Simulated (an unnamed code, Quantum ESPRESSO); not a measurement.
# CsI (Pm-3m): third-order response, part 2 of 3

Which lines does CsI (Pm-3m) show in Raman and infrared spectra?

Quantum ESPRESSO 8.0 development, patched; DFT LDA, scalar-relativistic, plane waves, PseudoDojo norm-conserving pseudopotentials.

So far. Step 2 (A probe with smearing): A gap of 3.5 eV opens on this mesh, so the crystal is taken as an insulator; the start stands at -1.4 GPa. Step 4 (Ground state): The cell stands at -0.0030 GPa, close enough for phonons. The relaxed cell has a = 4.403 Å (conventional setting).

## 5. Zone-centre response

At q = 0 one unit cell holds all displacements; symmetry groups them into irreducible representations that are solved one by one. The response to a field gives ε∞ and the Born charges, which polar modes need. Third-order response adds the Raman tensors.

ph.in reads:

```
phonons
 &inputph
    prefix='x',
    outdir='./tmp',
    fildyn='g.dyn',
    tr2_ph=1.0d-18,
    epsil=.true.,
    lraman=.true.,
    elop=.true.,
 /
0.000000000000 0.000000000000 0.000000000000
```

Run with:

```bash
$ OMP_NUM_THREADS=1 mpirun -n 2 ph.x -nk 2 -in ph.in > ph.out
```

The log of the run:

```text
[banners, grids, parts of the stress and lines that vanish by symmetry left out]
[banner, memory and clock lines left out]
Program PHONON v.8.0dev

     Dynamical matrices for q-points given in input
     (   1q-points):
       N         xq(1)         xq(2)         xq(3)
       1   0.000000000   0.000000000   0.000000000

     ./tmp/x.save/

     IMPORTANT: XC functional enforced from input :
     Exchange-correlation= PW
                           (   1   4   0   0   0   0   0)
     Any further DFT definition will be discarded
     Please, verify this is what you really want

     G-vector sticks info

     Reading collected, re-writing distributed wavefunctions in ./tmp/

     Number and degeneracy of irreps per q-point
       N         xq(1)         xq(2)         xq(3)   N irreps
       1   0.000000000   0.000000000   0.000000000       2
        3   3

     Calculation of q =    0.0000000   0.0000000   0.0000000

     phonons

     bravais-lattice index     =            1
     lattice parameter (alat)  =       8.3196  a.u.
     unit-cell volume          =     575.8506 (a.u.)^3
     number of atoms/cell      =            2
     number of atomic types    =            2
     kinetic-energy cut-off    =      70.0000  Ry
     charge density cut-off    =     280.0000  Ry
     convergence threshold     =      1.0E-18
     beta                      =       0.7000
     number of iterations used =            4
     Exchange-correlation= PW
                           (   1   4   0   0   0   0   0)

     celldm(1)=    8.31962  celldm(2)=    0.00000  celldm(3)=    0.00000
     celldm(4)=    0.00000  celldm(5)=    0.00000  celldm(6)=    0.00000

     crystal axes: (cart. coord. in units of alat)
               a(1) = (  1.0000  0.0000  0.0000 )
               a(2) = (  0.0000  1.0000  0.0000 )
               a(3) = (  0.0000  0.0000  1.0000 )

     reciprocal axes: (cart. coord. in units 2 pi/alat)
               b(1) = (  1.0000  0.0000  0.0000 )
               b(2) = (  0.0000  1.0000  0.0000 )
               b(3) = (  0.0000  0.0000  1.0000 )

     Atoms inside the unit cell:

     Cartesian axes

     site n.  atom      mass           positions (alat units)
        1  Cs    132.9055   tau(    1) = (    0.00000    0.00000    0.00000  )
        2  I     126.9045   tau(    2) = (    0.50000    0.50000    0.50000  )

     Computing dynamical matrix for
                    q = (   0.0000000   0.0000000   0.0000000 )

     49 Sym.Ops. (with q -> -q+G )

     G cutoff =  490.9134  (  45553 G-vectors)     FFT grid: ( 45, 45, 45)
     number of k points=    10
                       cart. coord. in units 2pi/alat
        k(    1) = (   0.0000000   0.0000000   0.0000000), wk =   0.0312500
        k(    2) = (   0.0000000   0.0000000   0.2500000), wk =   0.1875000
        k(    3) = (   0.0000000   0.0000000  -0.5000000), wk =   0.0937500
        [... further k-points left out ...]

     PseudoPot. # 1 for Cs read from file:
     ./pseudo/Cs.upf
     Pseudo is Norm-conserving + core correction, Zval =  9.0

     PseudoPot. # 2 for I  read from file:
     ./pseudo/I.upf
     Pseudo is Norm-conserving + core correction, Zval =  7.0

     Mode symmetry, O_h (m-3m)  point group:

     Electric field:
     Dielectric constant
     Born effective charges as d Force / d E
     Raman tensor
     Electro-optic tensor

     Atomic displacements:
     There are    2 irreducible representations

     Representation     1      3 modes -  To be done

     Representation     2      3 modes -  To be done

     Alpha used in Ewald sum =   2.8000

     Electric Fields Calculation

     The passes end when |ddv_scf|^2 is under  6.1E-20 (on this mesh; tr2_ph alone asks  1.0E-18)

      iter #   1   av.it.:   5.9
      thresh= 1.000E-02 alpha_mix =  0.700 |ddv_scf|^2 =  1.956E-07

      [... iterations left out ...]
      iter #   8   av.it.:  12.3
      thresh= 5.303E-10 alpha_mix =  0.700 |ddv_scf|^2 =  3.239E-20

     End of electric fields calculation

          Dielectric constant in cartesian axis

          (       3.802585025       0.000000000       0.000000000 )
          (       0.000000000       3.802585025       0.000000000 )
          (       0.000000000       0.000000000       3.802585025 )

          Effective charges (d Force / dE) in cartesian axis without acoustic sum rule applied (asr)

           atom    1  Cs    Mean Z*:        1.32546
      Ex  (        1.32546        0.00000        0.00000 )
      Ey  (        0.00000        1.32546        0.00000 )
      Ez  (        0.00000        0.00000        1.32546 )
           atom    2  I     Mean Z*:       -1.38805
      Ex  (       -1.38805        0.00000        0.00000 )
      Ey  (        0.00000       -1.38805        0.00000 )
      Ez  (        0.00000        0.00000       -1.38805 )

          Effective charges Sum: Mean:       -0.06259
             -0.06259        0.00000        0.00000
              0.00000       -0.06259        0.00000
              0.00000        0.00000       -0.06259

          Effective charges (d Force / dE) in cartesian axis with asr applied:
           atom    1  Cs    Mean Z*:        1.35676
      E*x (        1.35676        0.00000        0.00000 )
      E*y (        0.00000        1.35676        0.00000 )
      E*z (        0.00000        0.00000        1.35676 )
           atom    2  I     Mean Z*:       -1.35676
      E*x (       -1.35676        0.00000        0.00000 )
      E*y (        0.00000       -1.35676        0.00000 )
      E*z (        0.00000        0.00000       -1.35676 )

     Calling punch_plot_e
     Writing on file  drho

     Computing Pc [DH,Drho] |psi>

     Derivative coefficient:  0.001000    Threshold: 1.00E-12
     Message from routine dhdrhopsi:
     some bands at k + dk did not converge to eth_ns: the Raman tensors may be inaccurate, compare with a run at another eth_ns or dek
     Non-scf  u_k: avg # of iterations = 20.0
     Non-scf Du_k: avg # of iterations = 29.1

          Dielectric constant from finite-differences

          (       3.802600983       0.000000000       0.000000000 )
          (       0.000000000       3.802600983       0.000000000 )
          (       0.000000000       0.000000000       3.802600983 )

              Electro-optic tensor is defined as
            the derivative of the dielectric tensor
              with respect to one electric field
                 units are Rydberg a.u.

            to obtain the static chi^2 multiply by 1/2

            to convert to pm/Volt multiply per 2.7502

          Electro-optic tensor in cartesian axis:

          (       0.000000000       0.000000000       0.000000000 )
          (       0.000000000       0.000000000       0.000000000 )
          (       0.000000000       0.000000000       0.000000000 )

          (       0.000000000       0.000000000       0.000000000 )
          (       0.000000000       0.000000000       0.000000000 )
          (      -0.000000000       0.000000000       0.000000000 )

          (       0.000000000       0.000000000       0.000000000 )
          (       0.000000000       0.000000000       0.000000000 )
          (       0.000000000       0.000000000       0.000000000 )

          Electro-optic tensor: contribution #   1

          (       0.000000000       0.000000000       0.000000000 )
          (       0.000000000       0.000000000       0.000000000 )
          (       0.000000000       0.000000000       0.000000000 )

          (       0.000000000       0.000000000      -0.000000000 )
          (       0.000000000       0.000000000       0.000000000 )
          (      -0.000000000       0.000000000       0.000000000 )

          (       0.000000000       0.000000000       0.000000000 )
          (       0.000000000       0.000000000       0.000000000 )
          (       0.000000000       0.000000000       0.000000000 )

          Electro-optic tensor: contribution #   2

          (       0.000000000       0.000000000       0.000000000 )
          (       0.000000000       0.000000000       0.000000000 )
          (       0.000000000       0.000000000       0.000000000 )

          (       0.000000000       0.000000000       0.000000000 )
          (       0.000000000       0.000000000       0.000000000 )
          (       0.000000000       0.000000000       0.000000000 )

          (       0.000000000       0.000000000       0.000000000 )
          (       0.000000000       0.000000000       0.000000000 )
          (       0.000000000       0.000000000       0.000000000 )

     Computing Second order response

      iter #   1   av.it.:   8.8
      thresh= 1.000E-02 alpha_mix =  0.700 |ddv_scf|^2 =  3.698E-07

      [... iterations left out ...]
      iter #  10   av.it.:  11.8
      thresh= 3.923E-11 alpha_mix =  0.700 |ddv_scf|^2 =  5.393E-21

          Raman tensor (au^-1) in cartesian axis

           atom      1
          (       0.000000000       0.000000000       0.000000000 )
          (       0.000000000       0.000000000      -0.000000000 )
          (       0.000000000      -0.000000000       0.000000000 )

          (       0.000000000       0.000000000       0.000000000 )
          (       0.000000000       0.000000000       0.000000000 )
          (       0.000000000       0.000000000       0.000000000 )

          (       0.000000000       0.000000000       0.000000000 )
          (       0.000000000       0.000000000       0.000000000 )
          (       0.000000000       0.000000000       0.000000000 )

           atom      2
          (       0.000000000       0.000000000       0.000000000 )
          (       0.000000000       0.000000000       0.000000000 )
          (       0.000000000       0.000000000       0.000000000 )

          (       0.000000000       0.000000000      -0.000000000 )
          (       0.000000000       0.000000000       0.000000000 )
          (      -0.000000000       0.000000000       0.000000000 )

          (       0.000000000       0.000000000       0.000000000 )
          (       0.000000000       0.000000000       0.000000000 )
          (       0.000000000       0.000000000       0.000000000 )

     Raman tensor (A^2)

     atom #    1    pol.  1
      0.000000000000E+00      0.000000000000E+00      0.000000000000E+00
      0.000000000000E+00      0.000000000000E+00     -0.905777060967E-21
      0.000000000000E+00     -0.905777060967E-21      0.000000000000E+00
     atom #    1    pol.  2
      0.000000000000E+00      0.000000000000E+00      0.181155412193E-20
      0.000000000000E+00      0.000000000000E+00      0.000000000000E+00
[...]
atom #    1    pol.  3
[...]
atom #    2    pol.  1
[...]
atom #    2    pol.  2
[...]
atom #    2    pol.  3
[...]
0.000000000000E+00      0.000000000000E+00      0.000000000000E+00

     Representation #   1 modes #   1   2   3

     Self-consistent Calculation

     The passes end when |ddv_scf|^2 is under  6.1E-20 (on this mesh; tr2_ph alone asks  1.0E-18)

      iter #   1   av.it.:   4.6
      thresh= 1.000E-02 alpha_mix =  0.700 |ddv_scf|^2 =  8.811E-08

      [... iterations left out ...]
      iter #   8   av.it.:  11.8
      thresh= 3.120E-10 alpha_mix =  0.700 |ddv_scf|^2 =  3.568E-20

     End of self-consistent calculation

     Convergence has been achieved

     Representation #   2 modes #   4   5   6

     Self-consistent Calculation

     The passes end when |ddv_scf|^2 is under  6.1E-20 (on this mesh; tr2_ph alone asks  1.0E-18)

      iter #   1   av.it.:   5.6
      thresh= 1.000E-02 alpha_mix =  0.700 |ddv_scf|^2 =  1.677E-07

      [... iterations left out ...]
      iter #   9   av.it.:  12.1
      thresh= 2.626E-11 alpha_mix =  0.700 |ddv_scf|^2 =  4.392E-21

     End of self-consistent calculation

     Convergence has been achieved

     Number of q in the star =    1
     List of q in the star:
          1   0.000000000   0.000000000   0.000000000

          Dielectric constant in cartesian axis

          (       3.802585025       0.000000000       0.000000000 )
          (       0.000000000       3.802585025       0.000000000 )
          (       0.000000000       0.000000000       3.802585025 )

          Effective charges (d Force / dE) in cartesian axis without acoustic sum rule applied (asr)

           atom    1  Cs    Mean Z*:        1.32546
      Ex  (        1.32546        0.00000        0.00000 )
      Ey  (        0.00000        1.32546        0.00000 )
      Ez  (        0.00000        0.00000        1.32546 )
           atom    2  I     Mean Z*:       -1.38805
      Ex  (       -1.38805        0.00000        0.00000 )
      Ey  (        0.00000       -1.38805        0.00000 )
      Ez  (        0.00000        0.00000       -1.38805 )

          Effective charges Sum: Mean:       -0.06259
             -0.06259        0.00000        0.00000
              0.00000       -0.06259        0.00000
              0.00000        0.00000       -0.06259

          Effective charges (d Force / dE) in cartesian axis with asr applied:
           atom    1  Cs    Mean Z*:        1.35676
      E*x (        1.35676        0.00000        0.00000 )
      E*y (        0.00000        1.35676        0.00000 )
      E*z (        0.00000        0.00000        1.35676 )
           atom    2  I     Mean Z*:       -1.35676
      E*x (       -1.35676        0.00000        0.00000 )
      E*y (        0.00000       -1.35676        0.00000 )
      E*z (        0.00000        0.00000       -1.35676 )

     Diagonalizing the dynamical matrix

     q = (    0.000000000   0.000000000   0.000000000 )

 **************************************************************************
     freq (    1) =       0.007189 [THz] =       0.239808 [cm-1]
     freq (    2) =       0.007189 [THz] =       0.239808 [cm-1]
     freq (    3) =       0.007189 [THz] =       0.239808 [cm-1]
     freq (    4) =       2.032588 [THz] =      67.799834 [cm-1]
     freq (    5) =       2.032588 [THz] =      67.799834 [cm-1]
     freq (    6) =       2.032588 [THz] =      67.799834 [cm-1]
 **************************************************************************

     Mode symmetry, O_h (m-3m)  point group:

     freq (   1-   3) =          0.2  [cm-1]   --> T_1u G_15  G_4- I
     freq (   4-   6) =         67.8  [cm-1]   --> T_1u G_15  G_4- I
```

This step gave:

```yaml
miss_of_the_charge_sum_rule: 0.06259 e
largest_acoustic_frequency_at_the_zone_centre_before_the_sum_rule: 0.24 cm⁻¹
highest_optical_zone_centre_mode_no_lo_to_term: 67.8 cm⁻¹
lowest_optical_zone_centre_mode: 67.8 cm⁻¹
mean_high_frequency_dielectric_constant: 3.803
largest_born_charge_in_size_third_of_the_trace: 1.388 e
```

Born charge (rows field, columns displacement), before the sum rule (e), principal values of the symmetric part by kind of site:

```tsv
atom	atoms with these values	low	middle	high	mean
Cs1	1	1.33	1.33	1.33	1.33
I2	1	-1.39	-1.39	-1.39	-1.39
```

In full for Cs1:

```
1.33 0.00 0.00
0.00 1.33 0.00
0.00 0.00 1.33
```

High-frequency dielectric tensor:

```
3.80 0.00 0.00
0.00 3.80 0.00
0.00 0.00 3.80
```

The acoustic modes at Γ come out as far as 0.2 cm⁻¹ from zero, where they should vanish, a small numerical error; the Born charges miss their sum rule by 0.063 e, too much: mesh or cutoff is short for the field response.

## 6. Zone-centre analysis

A rigid shift of the crystal must cost nothing, but grids and finite bases break this; the acoustic sum rule is imposed before the matrix is diagonalised again. With Born charges the intensities follow, and the static dielectric tensor.

dynmat.in reads:

```
 &input
    fildyn='g.dyn',
    asr='simple',
    fileig='dynmat.eig',
    lperm=.true.,
 /
```

Run with:

```bash
$ dynmat.x -in dynmat.in > dynmat.out
```

The log of the run:

```text
[banner, memory and clock lines left out]
Program DYNMAT v.8.0dev

     Reading Dynamical Matrix from file g.dyn
     ...Force constants read
     ...epsilon and Z* read
     ...Raman cross sections read
     A direction for q was not specified:TO-LO splitting will be absent

     Polarizability (A^3 units)
     multiply by 0.517011 for Clausius-Mossotti correction (not under assume_isolated = 'mt')
        19.031026    0.000000    0.000000
         0.000000   19.031026    0.000000
         0.000000    0.000000   19.031026

     IR activities are in (D/A)^2/amu units

# mode   [cm-1]    [THz]      IR
    1     -0.00   -0.0000    0.0000
    2      0.00    0.0000    0.0000
    3      0.00    0.0000    0.0000
    4     67.80    2.0326    0.6542
    5     67.80    2.0326    0.6542
    6     67.80    2.0326    0.6542

Electronic dielectric permittivity tensor (relative, adimensional)
         3.802585    0.000000    0.000000
         0.000000    3.802585    0.000000
         0.000000    0.000000    3.802585

 ... with zone-center polar mode contributions
         7.359676   -0.000000   -0.000000
        -0.000000    7.359676   -0.000000
        -0.000000   -0.000000    7.359676
```

Read from the output:

- mean static dielectric constant: 7.360

Unit eigenvectors of the mass-weighted matrix after the sum rule; no LO-TO term. The modes at Γ (shares of kinetic energy by element, %):

```tsv
mode	frequency (cm⁻¹)	symmetry	Cs %	I %
1	0.0	acoustic	51	49
2	0.0	acoustic	51	49
3	0.0	acoustic	51	49
4	67.8	T1u	49	51
5	67.8	T1u	49	51
6	67.8	T1u	49	51
```

Displacements in mode 5 (67.8 cm⁻¹), the largest set to 1:
```
Cs1  0.00  0.00 -0.95
I2   0.00  0.00  1.00
```

Degenerate modes summed, no LO-TO term. Infrared lines, with heights relative to the strongest:

```tsv
position (cm⁻¹)	lines merged	label	IR intensity, relative
68	3	T1u	100
```

Static dielectric tensor (ions relaxed, fixed cell):

```
7.36 0.00 0.00
0.00 7.36 0.00
0.00 0.00 7.36
```

The rule moves no optical mode by more than 0.1 cm⁻¹.

## 7. Sum rules set otherwise: a sum rule for molecules or wires on a crystal

This rule also removes rotations, which suits molecules and not a crystal; it is tried to see the harm.

dynmat.in reads:

```
 &input
    fildyn='g.dyn',
    asr='zero-dim',
    fileig='dynmat.eig',
    lperm=.true.,
 /
```

Run with:

```bash
$ dynmat.x -in dynmat.in > dynmat.out
```

The log of the run:

```text
[banner, memory and clock lines left out]
Program DYNMAT v.8.0dev

     Reading Dynamical Matrix from file g.dyn
     ...Force constants read
     ...epsilon and Z* read
     ...Raman cross sections read
     Warning: this looks like a crystal, not a molecule in a box: use asr = 'crystal'
     Acoustic Sum Rule: || Z*(ASR) - Z*(orig)|| =    7.665832E-02
     Acoustic Sum Rule: ||dyn(ASR) - dyn(orig)||=    6.388346E-02
     Message from routine dynmat:
     WARNING: the charges keep any dipole. Ignore the strengths of the modes set to zero; with q typed a rigid rotation may get a frequency
     A direction for q was not specified:TO-LO splitting will be absent

     Polarizability (A^3 units)
     multiply by 0.517011 for Clausius-Mossotti correction (not under assume_isolated = 'mt')
        19.031026    0.000000    0.000000
         0.000000   19.031026    0.000000
         0.000000    0.000000   19.031026

     IR activities are in (D/A)^2/amu units

# mode   [cm-1]    [THz]      IR
    1     -0.00   -0.0000    0.2045
    2     -0.00   -0.0000    0.2245
    3     -0.00   -0.0000    0.0111
    4      0.00    0.0000    0.4227
    5      0.00    0.0000    0.4455
    6     67.80    2.0326    0.6542

Electronic dielectric permittivity tensor (relative, adimensional)
         3.802585    0.000000    0.000000
         0.000000    3.802585    0.000000
         0.000000    0.000000    3.802585

 ... with zone-center polar mode contributions
         4.988267    1.185682    1.185682
         1.185682    4.988267    1.185682
         1.185682    1.185682    4.988267
```

The run ended normally, but on settings that are not sound.

The fault: a sum rule for molecules or wires on a crystal; 2 optical modes are projected out to zero frequency, as if they were rotations, and the static dielectric tensor is spoilt.

For a crystal the rule has to be 'simple' or 'crystal'.

Zone-centre frequencies as printed; negative means imaginary. Modes:

```tsv
mode	frequency (cm⁻¹)
1	0
2	0
3	0
4	0
5	0
6	67.8
```

(Part 2 of 3 ends here.)

[Host names and launcher messages were left out of these logs when they were recorded.]

[Logs are printed without paths, hosts, clocks, repeated set-up lines and the standing remarks that a program may print on its own settings, such as how far it seeks lower states.]

[Hosts, paths, dates, database ids (printed as entryN), source tags and the programs' standing remarks are cut or masked in the printed files.]
